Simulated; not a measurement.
# Rb2LiAlF6 (Fm-3m): N_F, q = 0

How does the lattice of Rb2LiAlF6 (Fm-3m) respond to N_F at charge 0, and which states lie at the filling edge? The model is a cell of 40 host atoms with 1 F taken out and 1 N put in.

Method: plane-wave PAW DFT, PBEsol; relaxation and single points of a defect supercell.

## Step 1: Set-up

The cell holds 40 atoms: 8 Rb, 4 Li, 4 Al, 23 F and 1 N. Cell: a = 8.068 Å, b = 8.068 Å, c = 8.068 Å, α = 90.0°, β = 90.0°, γ = 90.0°. It derives from Rb2LiAlF6 (space group Fm-3m). Nearest the centre at fractional (0.772, 0.500, 0.500): N28 at 0.00 Å, Al14 at 1.84 Å, Li12 at 2.20 Å, F33 at 2.60 Å, F38 at 2.60 Å, F22 at 2.60 Å, F30 at 2.60 Å, Rb7 at 2.86 Å.

The host's dielectric constants go in as inputs: 2.22 for the electrons alone, 10.83 with the ions, computed on the host (DFPT, PBEsol).

The cell's shortest repeat is 8.1 Å.

The total moment is held at 2 μB.

## Step 2: Relaxation, PBEsol

Each atom starts 0.05 Å or so off its site in a random direction: a symmetric start keeps its symmetry, and would miss off-centre moves and Jahn–Teller distortions. Forces are taken at one point at (¼, ¼, ¼). The moment is locked at 2 μB to get this spin state; other moments, where tried, are runs of their own.

File q0_M2.relax/input.yaml:

```yaml
crystal:
  lattice:
    - [8.06774247, 0.0, 0.0]
    - [0.0, 8.06774247, 0.0]
    - [0.0, 0.0, 8.06774247]
  atoms:
    - { symbol: Rb, position: [0.25, 0.25, 0.75] }
    - { symbol: Rb, position: [0.25, 0.75, 0.25] }
    - { symbol: Rb, position: [0.75, 0.25, 0.25] }
    - { symbol: Rb, position: [0.75, 0.75, 0.75] }
    - { symbol: Rb, position: [0.25, 0.25, 0.25] }
    - { symbol: Rb, position: [0.25, 0.75, 0.75] }
    - { symbol: Rb, position: [0.75, 0.25, 0.75] }
    - { symbol: Rb, position: [0.75, 0.75, 0.25] }
    - { symbol: Li, position: [0.0, 0.0, 0.5] }
    - { symbol: Li, position: [0.0, 0.5, 0.0] }
    - { symbol: Li, position: [0.5, 0.0, 0.0] }
    - { symbol: Li, position: [0.5, 0.5, 0.5] }
    - { symbol: Al, position: [0.0, 0.0, 0.0] }
    - { symbol: Al, position: [0.0, 0.5, 0.5] }
    - { symbol: Al, position: [0.5, 0.0, 0.5] }
    - { symbol: Al, position: [0.5, 0.5, 0.0] }
    - { symbol: F, position: [0.22791825, 0.0, 0.0] }
    - { symbol: F, position: [0.22791825, 0.5, 0.5] }
    - { symbol: F, position: [0.72791825, 0.0, 0.5] }
    - { symbol: F, position: [0.72791825, 0.5, 0.0] }
    - { symbol: F, position: [0.0, 0.0, 0.22791825] }
    - { symbol: F, position: [0.0, 0.5, 0.72791825] }
    - { symbol: F, position: [0.5, 0.0, 0.72791825] }
    - { symbol: F, position: [0.5, 0.5, 0.22791825] }
    - { symbol: F, position: [0.27208175, 0.0, 0.5] }
    - { symbol: F, position: [0.27208175, 0.5, 0.0] }
    - { symbol: F, position: [0.77208175, 0.0, 0.0] }
    - { symbol: "N", position: [0.77208175, 0.5, 0.5] }
    - { symbol: F, position: [0.0, 0.22791825, 0.0] }
    - { symbol: F, position: [0.0, 0.72791825, 0.5] }
    - { symbol: F, position: [0.5, 0.22791825, 0.5] }
    - { symbol: F, position: [0.5, 0.72791825, 0.0] }
    - { symbol: F, position: [0.0, 0.27208175, 0.5] }
    - { symbol: F, position: [0.0, 0.77208175, 0.0] }
    - { symbol: F, position: [0.5, 0.27208175, 0.0] }
    - { symbol: F, position: [0.5, 0.77208175, 0.5] }
    - { symbol: F, position: [0.0, 0.0, 0.77208175] }
    - { symbol: F, position: [0.0, 0.5, 0.27208175] }
    - { symbol: F, position: [0.5, 0.0, 0.27208175] }
    - { symbol: F, position: [0.5, 0.5, 0.77208175] }
  host:
    repeats: [1, 1, 1]
    atoms:
      - { symbol: Rb, position: [0.25, 0.25, 0.75] }
      - { symbol: Rb, position: [0.25, 0.75, 0.25] }
      # ... 38 more atoms of the perfect host
basis:
  ecutwfc: 420
  xc_grid: 2
hamiltonian:
  xc: pbesol
  pseudopotentials: { kind: paw, paw: { folder: soft_1 }, xc_functional: pbe }
kpoints:
  mp_grid: { grid: [1, 1, 1], shift: [0.25, 0.25, 0.25] }
magnetization:
  spin_polarized: true
  initial_magnetization: 2
  spin_locking: { lock_magnetization: hard }
scf:
  occupations: { method: fixed }
  max_iter: 80
output:
  forces: true
  charged_corrections:
    epsilon: 2.22
    static_epsilon: 10.83
    defect_position: [0.772082, 0.5, 0.5]
relax:
  f_tol: 0.01
  max_steps: 80
  random_displacement: { amplitude: 0.05, seed: 7218 }
checkpoint:
  write: "../q0_M2.relax.run"
  compress: false
  write_wavefunctions: true
  write_every: 100000
```

Command:

```console
dft run input.yaml --threads 4 --pin off --max-ram 15073MiB --backend cpu --events-out ev --progress --plain --runs-dir out
```

Numbers of over 12 decimals in the logs are rounded to 6 here.

The log of the run:

```text
[... repeated set-up lines and file paths are left out, and long positions are rounded to six places ...]
Engine: dft, aarch64-unknown-linux-gnu
Pseudopotentials: kind: paw
Pseudopotential: Rb, paw, valence charge 9, recommended cutoff 420 eV (normal), soft_1/Rb.paw
Pseudopotential: Li, paw, valence charge 3, recommended cutoff 420 eV (normal), soft_1/Li.paw
Pseudopotential: Al, paw, valence charge 3, recommended cutoff 420 eV (normal), soft_1/Al.paw
Pseudopotential: F, paw, valence charge 7, recommended cutoff 420 eV (normal), soft_1/F.paw
Pseudopotential: N, paw, valence charge 5, recommended cutoff 420 eV (normal), soft_1/N.paw
Functional definition: PBEsol
  exchange = pbesol_x
  correlation = pbesol_c
Crystal: 40 atoms, lattice volume = 525.117 Å³
Basis set: ecut = 420 eV, 10251 PW (Γ), exchange–correlation on 108×108×108 points (8 copies of the dense FFT grid, shifted against one another)
Bands: 172, of which v1, the nominal top of the filled ones, is band 131 counted from 1 (130 counted from 0)
Symmetry: 1 space group operations
k-points: 1
Non-local potential: Rb, projectors of the file, l = 0: 3, l = 1: 2, l = 2: 2
Non-local potential: Li, projectors of the file, l = 0: 3, l = 1: 2, l = 2: 1
Non-local potential: Al, projectors of the file, l = 0: 2, l = 1: 2, l = 2: 1
Non-local potential: F, projectors of the file, l = 0: 2, l = 1: 2, l = 2: 1
Non-local potential: N, projectors of the file, l = 0: 2, l = 1: 2, l = 2: 1
PAW form: soft (Blöchl's): semilocal exchange-correlation on the pseudo side does not see the compensation charge
PAW frozen core: Rb, regenerated for the run's functional, and the local potential with it (the file was generated under x = pbe(κ = 0.804, μ = 0.219515), c = pbe(β = 0.066725))
PAW frozen core: Al, regenerated for the run's functional, and the local potential with it (the file was generated under x = pbe(κ = 0.804, μ = 0.219515), c = pbe(β = 0.066725))
PAW frozen core: F, regenerated for the run's functional, and the local potential with it (the file was generated under x = pbe(κ = 0.804, μ = 0.219515), c = pbe(β = 0.066725))
PAW frozen core: N, regenerated for the run's functional, and the local potential with it (the file was generated under x = pbe(κ = 0.804, μ = 0.219515), c = pbe(β = 0.066725))
PAW one-centre angular grid: Rb, 110 points (default); XC on 64 Gauss nodes
PAW one-centre angular grid: Li, 110 points (default); XC on 64 Gauss nodes
PAW one-centre angular grid: Al, 110 points (default); XC on 64 Gauss nodes
PAW one-centre angular grid: F, 110 points (default); XC on 64 Gauss nodes
PAW one-centre angular grid: N, 110 points (default); XC on 64 Gauss nodes
Initial density: superposition of atomic densities (chi_scale 0.1, normalization cell, long waves kept (reshape's long-wave potential 0.23 eV rms))
Starting moments: Σ|m| = 2 μB on 40 of 40 sites
Initial wavefunctions: pseudopotential atomic-orbital guess
Functional: x = pbesol(κ = 0.804, μ = 0.123457), c = pbesol(β = 0.046)
SCF iter   1: F=—  HF=-47522.168317 eV  |F-HF|=—  |Δ(HF+E_count)|=         —  Δρ=7.22e-2 (↑6.30e-2 ↓7.22e-2)  dr2=1.34e2  dr2_m=5.73e-1  M=2.000 μB ∫|m|=2.077 μB  β_m=0.30  ethr=3.10e-3  ⟨swp⟩=6.0  Hψ=1077  notcnv=0  defer=74
preconditioner: auto → Resta (q_TF=auto, 2.430 Å⁻¹)  ε∞=3.5  [insulator: Δε(μ)=0.078 eV  Ē_g=15.659 eV  n_scr=122 (ndim 8)  ℏωp=25.0 eV  f_vac=0.000  ε∞_Penn≈3.5]
spin=Collinear: Resta preconditioning applied to the charge; magnetization (m = ρ↑ − ρ↓) channel mixes plain (no charge-response kernel on spin).
SCF iter   2: F=—  HF=-47495.931268 eV  |F-HF|=—  |Δ(HF+E_count)|=    2.62e1  Δρ=3.39e-2 (↑2.49e-2 ↓3.39e-2)  dr2=1.91e1  dr2_m=1.50e0  M=2.000 μB ∫|m|=2.156 μB  β_m=0.33  ethr=3.10e-3  ⟨swp⟩=3.5  Hψ=622  notcnv=0  defer=76
SCF iter   3: F=—  HF=-47492.023044 eV  |F-HF|=—  |Δ(HF+E_count)|=    3.91e0  Δρ=2.19e-2 (↑1.63e-2 ↓2.19e-2)  dr2=7.51e0  dr2_m=8.21e-1  M=2.000 μB ∫|m|=2.128 μB  β_m=0.57  ethr=3.10e-3  ⟨swp⟩=2.5  Hψ=554  notcnv=0  defer=76
SCF iter   4: F=—  HF=-47489.838682 eV  |F-HF|=—  |Δ(HF+E_count)|=    2.18e0  Δρ=6.73e-3 (↑6.73e-3 ↓6.58e-3)  dr2=7.21e-1  dr2_m=4.01e-2  M=2.000 μB ∫|m|=2.071 μB  β_m=0.57  ethr=2.87e-3  ⟨swp⟩=3.5  Hψ=743  notcnv=0  defer=73
SCF iter   5: F=—  HF=-47489.694782 eV  |F-HF|=—  |Δ(HF+E_count)|=   1.44e-1  Δρ=2.58e-3 (↑2.47e-3 ↓2.58e-3)  dr2=9.83e-2  dr2_m=1.90e-3  M=2.000 μB ∫|m|=2.055 μB  β_m=0.73  ethr=2.75e-4  ⟨swp⟩=3.5  Hψ=539  notcnv=0  defer=78
SCF iter   6: F=—  HF=-47489.696363 eV  |F-HF|=—  |Δ(HF+E_count)|=   1.58e-3  Δρ=1.06e-3 (↑1.06e-3 ↓9.96e-4)  dr2=1.53e-2  dr2_m=9.77e-5  M=2.000 μB ∫|m|=2.048 μB  β_m=0.67  ethr=3.75e-5  ⟨swp⟩=2.5  Hψ=570  notcnv=0  defer=78
SCF iter   7: F=—  HF=-47489.694109 eV  |F-HF|=—  |Δ(HF+E_count)|=   2.25e-3  Δρ=2.66e-4 (↑2.16e-4 ↓2.66e-4)  dr2=1.43e-3  dr2_m=4.56e-5  M=2.000 μB ∫|m|=2.047 μB  β_m=0.82  ethr=5.84e-6  ⟨swp⟩=3.0  Hψ=492  notcnv=0  defer=78
SCF iter   8: F=—  HF=-47489.695210 eV  |F-HF|=—  |Δ(HF+E_count)|=   1.10e-3  Δρ=1.36e-4 (↑1.25e-4 ↓1.36e-4)  dr2=2.56e-4  dr2_m=4.69e-6  M=2.000 μB ∫|m|=2.046 μB  β_m=0.78  ethr=5.46e-7  ⟨swp⟩=2.0  Hψ=539  notcnv=0  defer=78
SCF iter   9: F=—  HF=-47489.695183 eV  |F-HF|=—  |Δ(HF+E_count)|=   2.66e-5  Δρ=5.88e-5 (↑5.46e-5 ↓5.88e-5)  dr2=4.94e-5  dr2_m=7.65e-7  M=2.000 μB ∫|m|=2.046 μB  β_m=0.73  ethr=9.78e-8  ⟨swp⟩=2.0  Hψ=543  notcnv=0  defer=78
SCF iter  10: F=—  HF=-47489.695177 eV  |F-HF|=—  |Δ(HF+E_count)|=   6.33e-6  Δρ=1.60e-5 (↑1.60e-5 ↓1.27e-5)  dr2=3.40e-6  dr2_m=1.80e-7  M=2.000 μB ∫|m|=2.046 μB  β_m=0.84  ethr=1.89e-8  ⟨swp⟩=2.0  Hψ=507  notcnv=0  defer=78
SCF iter  11: F=-47489.695178 eV  HF=-47489.695179 eV  |F-HF|=4.62e-7  |Δ(HF+E_count)|=   1.63e-6  Δρ=7.67e-6 (↑7.58e-6 ↓7.67e-6)  dr2=9.31e-7  dr2_m=1.31e-8  M=2.000 μB ∫|m|=2.046 μB  ethr=9.54e-10  ⟨swp⟩=3.5  Hψ=877  notcnv=0
SCF 1 converged in 11 iterations: F = -47489.695178 eV  dr2 = 9.31e-7
  greatest PAW one-centre occupation: 0.999 electrons in one spin orbital (limit 2), on the Li atom at site 11 (counted from 0), in its partial waves of l = 0
relax step   1: F+E_penalty+E_count = -47489.69517811 eV  Δ(F+E_penalty+E_count) = +0.000e0 eV  max|allowed force component| = 2.941e0 eV/Å  Δτ_max = 0.0000 Å  (11 SCF iters, dr2 threshold 2.50e-6 eV, accepted)
[... the SCF cycles and remarks between the steps are left out from here to the last step ...]
relax step   2: F+E_penalty+E_count = -47489.92627076 eV  Δ(F+E_penalty+E_count) = -2.311e-1 eV  max|allowed force component| = 1.611e0 eV/Å  Δτ_max = 0.1948 Å  (6 SCF iters, dr2 threshold 1.00e-4 eV, accepted)
[...]
SCF iter   5: F=—  HF=-47490.268536 eV  |F-HF|=—  |Δ(HF+E_count)|=   7.41e-7  Δρ=4.60e-6 (↑4.20e-6 ↓4.60e-6)  dr2=2.30e-7  dr2_m=9.11e-9  M=2.000 μB ∫|m|=2.048 μB  β_m=0.83  ethr=2.18e-9  ⟨swp⟩=2.0  Hψ=508  notcnv=0  defer=72
SCF iter   6: F=-47490.268537 eV  HF=-47490.268537 eV  |F-HF|=1.80e-8  |Δ(HF+E_count)|=   3.21e-7  Δρ=1.40e-6 (↑1.34e-6 ↓1.40e-6)  dr2=2.56e-8  dr2_m=5.10e-10  M=2.000 μB ∫|m|=2.048 μB  ethr=3.82e-11  ⟨swp⟩=3.0  Hψ=876  notcnv=0
SCF 10 converged in 6 iterations: F = -47490.268537 eV  dr2 = 2.56e-8
relax step  10: F+E_penalty+E_count = -47490.26853680 eV  Δ(F+E_penalty+E_count) = -4.293e-5 eV  max|allowed force component| = 8.391e-3 eV/Å  Δτ_max = 0.0147 Å  (6 SCF iters, accepted)
NSCF: frozen V_eff on 1 k-points
the band table was solved once a step of the walk had ended and its energy, with any forces and stress, was formed, with the checks that follow a solve (1676 applications of the Hamiltonian). They found nothing against the state; [...]
SCF converged after 6 iterations
Stability checked in part: among states of this total moment the steps that led to this state did not find it unstable. No probe was made; neither looks for a lower state of another moment (fixed_total_moment; see scf.lower_state_search)
Magnetization: 2.0000 μB (132.0000 up, 130.0000 down)
Absolute magnetization: 2.0489 μB (∫|ρ↑−ρ↓|, with the PAW one-centre terms)
Spin contamination: 0.0052 ħ² per cell (⟨S²⟩ above its minimum at these occupations)
Per-site moments (μB) at R_I (Å): [(0.000122363, 1.170742), (0.00012527, 1.170404), (0.012555, 1.167278), [... 37 left out ...]
Free energy (F): -47490.268537 eV
Harris-Foulkes:  -47490.268537 eV  (|F-HF|=1.80e-8)
Internal energy: -47490.268537 eV  (E = F + TS)
E sigma→0 (E₀):  -47490.268537 eV
Fermi energy:    4.537559 (↑ 3.664966, ↓ 4.537559) eV
--- Per-component energies (eV) ---
  E_band       = -1445.544748
  E_kinetic    = 6315.488307
  E_local      = -17650.480075  (includes V_loc(G=0)·N_el)
  E_nonlocal   = 3520.551518
  E_hartree    = 6010.144813
  E_xc         = -2993.287280
  E_vxc        = -3548.700622  (∫ρ·V_xc dr)
  E_paw        = -27185.643233  (= ΣΔE_a)
  E_vpaw       = -2102.707903  (= ΣTr[D̂ρ^β])
  E_aug_tail   = 0.017837  (compensation charges beyond the density's cutoff)
  E_ewald      = -15509.130631
  E_core_change = 2.070206  (= ΣΔE_core)
  E_smearing   = -0.000000  (= −TS)
  E_closure    = 0.000000  (closes the sum)
  Σ components = -47490.268537   (vs F -47490.268537, Δ=0.00e0)
--- Forces (eV/Å), atoms counted from 1 ---
  atom   1  Rb    -0.00027190    -0.00053259     0.00685009
  atom   2  Rb     0.00069163     0.00838875    -0.00138871
  atom   3  Rb     0.00116582     0.00057138     0.00160462
  atom   4  Rb    -0.00019854     0.00480439     0.00379672
  atom   5  Rb    -0.00207712    -0.00837603    -0.00718896
  atom   6  Rb    -0.00116217    -0.00016306     0.00099797
  atom   7  Rb    -0.00104432    -0.00595989    -0.00263124
  atom   8  Rb    -0.00037541    -0.00122557    -0.00537339
  atom   9  Li     0.00046756     0.00079422    -0.00058658
  atom  10  Li    -0.00001988    -0.00017690     0.00078647
  atom  11  Li    -0.00224322    -0.00014385    -0.00153375
  atom  12  Li     0.00065389    -0.00051058    -0.00110187
  atom  13  Al     0.00451694    -0.00003564    -0.00025900
  atom  14  Al    -0.00279887    -0.00075387     0.00014819
  atom  15  Al    -0.00219427    -0.00003671    -0.00334807
  atom  16  Al    -0.00349054     0.00145829    -0.00238301
  atom  17  F     -0.00476735    -0.00056679    -0.00046480
  atom  18  F      0.00010185     0.00058713     0.00018710
  atom  19  F      0.00136162    -0.00027213     0.00007385
  atom  20  F      0.00097854    -0.00064799    -0.00011630
  atom  21  F     -0.00219765    -0.00026196     0.00031154
  atom  22  F     -0.00103039     0.00005997    -0.00193591
  atom  23  F      0.00098926    -0.00002868    -0.00006607
  atom  24  F      0.00009074    -0.00013711     0.00175574
  atom  25  F      0.00357136     0.00030973     0.00133539
  atom  26  F      0.00377884     0.00033796     0.00051892
  atom  27  F     -0.00146119     0.00047867     0.00060292
  atom  28  N      0.00048109     0.00020659     0.00188397
  atom  29  F     -0.00213689     0.00079364    -0.00010443
  atom  30  F     -0.00045029    -0.00088137     0.00061031
  atom  31  F      0.00056040     0.00141203     0.00050426
  atom  32  F      0.00144911    -0.00205474     0.00036400
  atom  33  F      0.00060369     0.00293170     0.00097807
  atom  34  F     -0.00105658    -0.00144080     0.00008030
  atom  35  F      0.00233743     0.00147089     0.00040725
  atom  36  F      0.00109789    -0.00072045     0.00054930
  atom  37  F     -0.00105863    -0.00005595    -0.00111872
  atom  38  F      0.00094826     0.00041892     0.00162518
  atom  39  F      0.00244947    -0.00000043     0.00385450
  atom  40  F      0.00181369    -0.00012701    -0.00019783
  max |Σ_I F_I| component: 8.58e-5 eV/Å
--- Band table (eV) ---
  k-point 0 ↑: bands = ["-38.9661", "-38.9316", "-38.9311", "-38.3959", [... 164 left out ...] "15.7266", "15.7478", "15.7860", "15.8417"]
  k-point 0 ↓: bands = ["-38.9661", "-38.9316", "-38.9311", "-38.4025", [... 164 left out ...] "15.7627", "15.7888", "15.7959", "15.8935"]
--- Relaxed structure (10 steps of the walk, 10 accepted, 0 SCFs on fresh bases) ---
  F+E_penalty+E_count = -47490.26853680 eV   max|allowed force component| = 8.391e-3 eV/Å
  atoms:
    - { symbol: Rb, position: [0.251921, 0.250189, 0.749374] }
    - { symbol: Rb, position: [0.250977, 0.749993, 0.249618] }
    - { symbol: Rb, position: [0.749742, 0.248323, 0.247139] }
    - { symbol: Rb, position: [0.749912, 0.753478, 0.752414] }
    - { symbol: Rb, position: [0.251291, 0.251012, 0.249884] }
    - { symbol: Rb, position: [0.251366, 0.750837, 0.749635] }
    - { symbol: Rb, position: [0.749260, 0.247580, 0.752066] }
    - { symbol: Rb, position: [0.750022, 0.752668, 0.246868] }
    - { symbol: Li, position: [0.008384, 0.000562, 0.498954] }
    - { symbol: Li, position: [0.008663, 0.499382, -0.002228] }
    - { symbol: Li, position: [0.490308, 0.000198, 0.002007] }
    - { symbol: Li, position: [0.496859, 0.501604, 0.499885] }
    - { symbol: Al, position: [0.002752, 0.000810, -0.000181] }
    - { symbol: Al, position: [0.005618, 0.500505, 0.500174] }
    - { symbol: Al, position: [0.498983, 0.000188, 0.499105] }
    - { symbol: Al, position: [0.498947, 0.500562, -0.000505] }
    - { symbol: F, position: [0.231189, 0.000804, -6.558197564528955e-6] }
    - { symbol: F, position: [0.231759, 0.500496, 0.500069] }
    - { symbol: F, position: [0.726578, 0.000160, 0.498958] }
    - { symbol: F, position: [0.726519, 0.500506, -0.000669] }
    - { symbol: F, position: [0.002734, 0.000836, 0.227504] }
    - { symbol: F, position: [0.003844, 0.500395, 0.729877] }
    - { symbol: F, position: [0.498843, 0.000141, 0.727566] }
    - { symbol: F, position: [0.497819, 0.500651, 0.225475] }
    - { symbol: F, position: [0.270114, 0.000191, 0.498988] }
    - { symbol: F, position: [0.270058, 0.500474, -0.000658] }
    - { symbol: F, position: [0.775281, 0.000804, -6.161577568568231e-5] }
    - { symbol: N, position: [0.760935, 0.500483, 0.499948] }
    - { symbol: F, position: [0.002769, 0.228523, -0.000318] }
    - { symbol: F, position: [0.003710, 0.730086, 0.500078] }
    - { symbol: F, position: [0.497892, 0.226128, 0.499021] }
    - { symbol: F, position: [0.498735, 0.729286, -0.000392] }
    - { symbol: F, position: [0.003545, 0.270867, 0.500085] }
    - { symbol: F, position: [0.002743, 0.773256, -0.000302] }
    - { symbol: F, position: [0.498737, 0.271904, -0.000388] }
    - { symbol: F, position: [0.497863, 0.774070, 0.499048] }
    - { symbol: F, position: [0.002742, 0.000849, 0.772226] }
    - { symbol: F, position: [0.003463, 0.500402, 0.270674] }
    - { symbol: F, position: [0.498730, 0.000146, 0.270190] }
    - { symbol: F, position: [0.497838, 0.500680, 0.773416] }
```

Wall time 69 s (4 threads of Arm Neoverse V1, shared host); peak memory 1.2 GiB; 4.5 min of CPU time.

Relaxation path:

```tsv
step	energy less that of the first step (eV)	largest force component (eV/Å)
1	0.0000	2.9406
2	-0.2311	1.6109
3	-0.5587	0.1745
4	-0.5681	0.0322
5	-0.5691	0.0295
6	-0.5702	0.0258
7	-0.5717	0.0383
8	-0.5733	0.0049
9	-0.5733	0.0049
10	-0.5734	0.0084
```

The atoms that moved most (Å, from the sites as typed, ahead of the random displacement, the mean shift of all atoms taken out):

```tsv
atom	dx	dy	dz	length
N28	-0.094	0.000	0.003	0.094
Li11	-0.082	-0.002	0.019	0.084
Li10	0.066	-0.009	-0.015	0.068
Li9	0.064	0.000	-0.005	0.064
Al14	0.041	0.000	0.005	0.042
Rb4	-0.005	0.024	0.023	0.033
F22	0.027	-0.001	0.019	0.033
Rb7	-0.010	-0.024	0.020	0.032
```

The relaxed structure:

```xyz
40
Lattice="8.0677 0.0000 0.0000 0.0000 8.0677 0.0000 0.0000 0.0000 8.0677" Properties=species:S:1:pos:R:3 pbc="T T T"
Rb    2.0324    2.0185    6.0458
Rb    2.0248    6.0508    2.0139
Rb    6.0487    2.0034    1.9938
Rb    6.0501    6.0789    6.0703
Rb    2.0274    2.0251    2.0160
Rb    2.0280    6.0576    6.0479
Rb    6.0448    1.9974    6.0675
Rb    6.0510    6.0723    1.9917
Li    0.0676    0.0045    4.0254
Li    0.0699    4.0289   -0.0180
Li    3.9557    0.0016    0.0162
Li    4.0085    4.0468    4.0329
Al    0.0222    0.0065   -0.0015
Al    0.0453    4.0379    4.0353
Al    4.0257    0.0015    4.0266
Al    4.0254    4.0384   -0.0041
F     1.8652    0.0065   -0.0001
F     1.8698    4.0379    4.0344
F     5.8618    0.0013    4.0255
F     5.8614    4.0380   -0.0054
F     0.0221    0.0067    1.8354
F     0.0310    4.0371    5.8885
F     4.0245    0.0011    5.8698
F     4.0163    4.0391    1.8191
F     2.1792    0.0015    4.0257
F     2.1788    4.0377   -0.0053
F     6.2548    0.0065   -0.0005
N     6.1390    4.0378    4.0335
F     0.0223    1.8437   -0.0026
F     0.0299    5.8901    4.0345
F     4.0169    1.8243    4.0260
F     4.0237    5.8837   -0.0032
F     0.0286    2.1853    4.0346
F     0.0221    6.2384   -0.0024
F     4.0237    2.1937   -0.0031
F     4.0166    6.2450    4.0262
F     0.0221    0.0069    6.2301
F     0.0279    4.0371    2.1837
F     4.0236    0.0012    2.1798
F     4.0164    4.0394    6.2397
```

The largest force component ends at 0.0084 eV/Å, within the tolerance of 0.01 eV/Å. The energy fell by 0.57 eV, counted from the randomly displaced start.

Neighbours of N28 at the end:

```tsv
atom	distance (Å)
Al14	1.974
Li12	2.131
F38	2.693
F33	2.695
F30	2.696
F22	2.698
Rb3	2.882
Rb7	2.883
Rb8	2.884
Rb4	2.885
```

[end of part 1 of 2]

[Logs are printed without paths, hosts, clocks, repeated set-up lines and the standing remarks that a program may print on its own settings, such as how far it seeks lower states.]

[Hosts, paths, dates, database ids (printed as entryN), source tags and the programs' standing remarks are cut or masked in the printed files.]

[A defect's name tells the site on which it was built; relaxed atoms can leave that site.]

[For some hosts the program warned that the k-mesh of the response run may be too coarse for force constants and the static dielectric constant; such warnings are not shown here.]
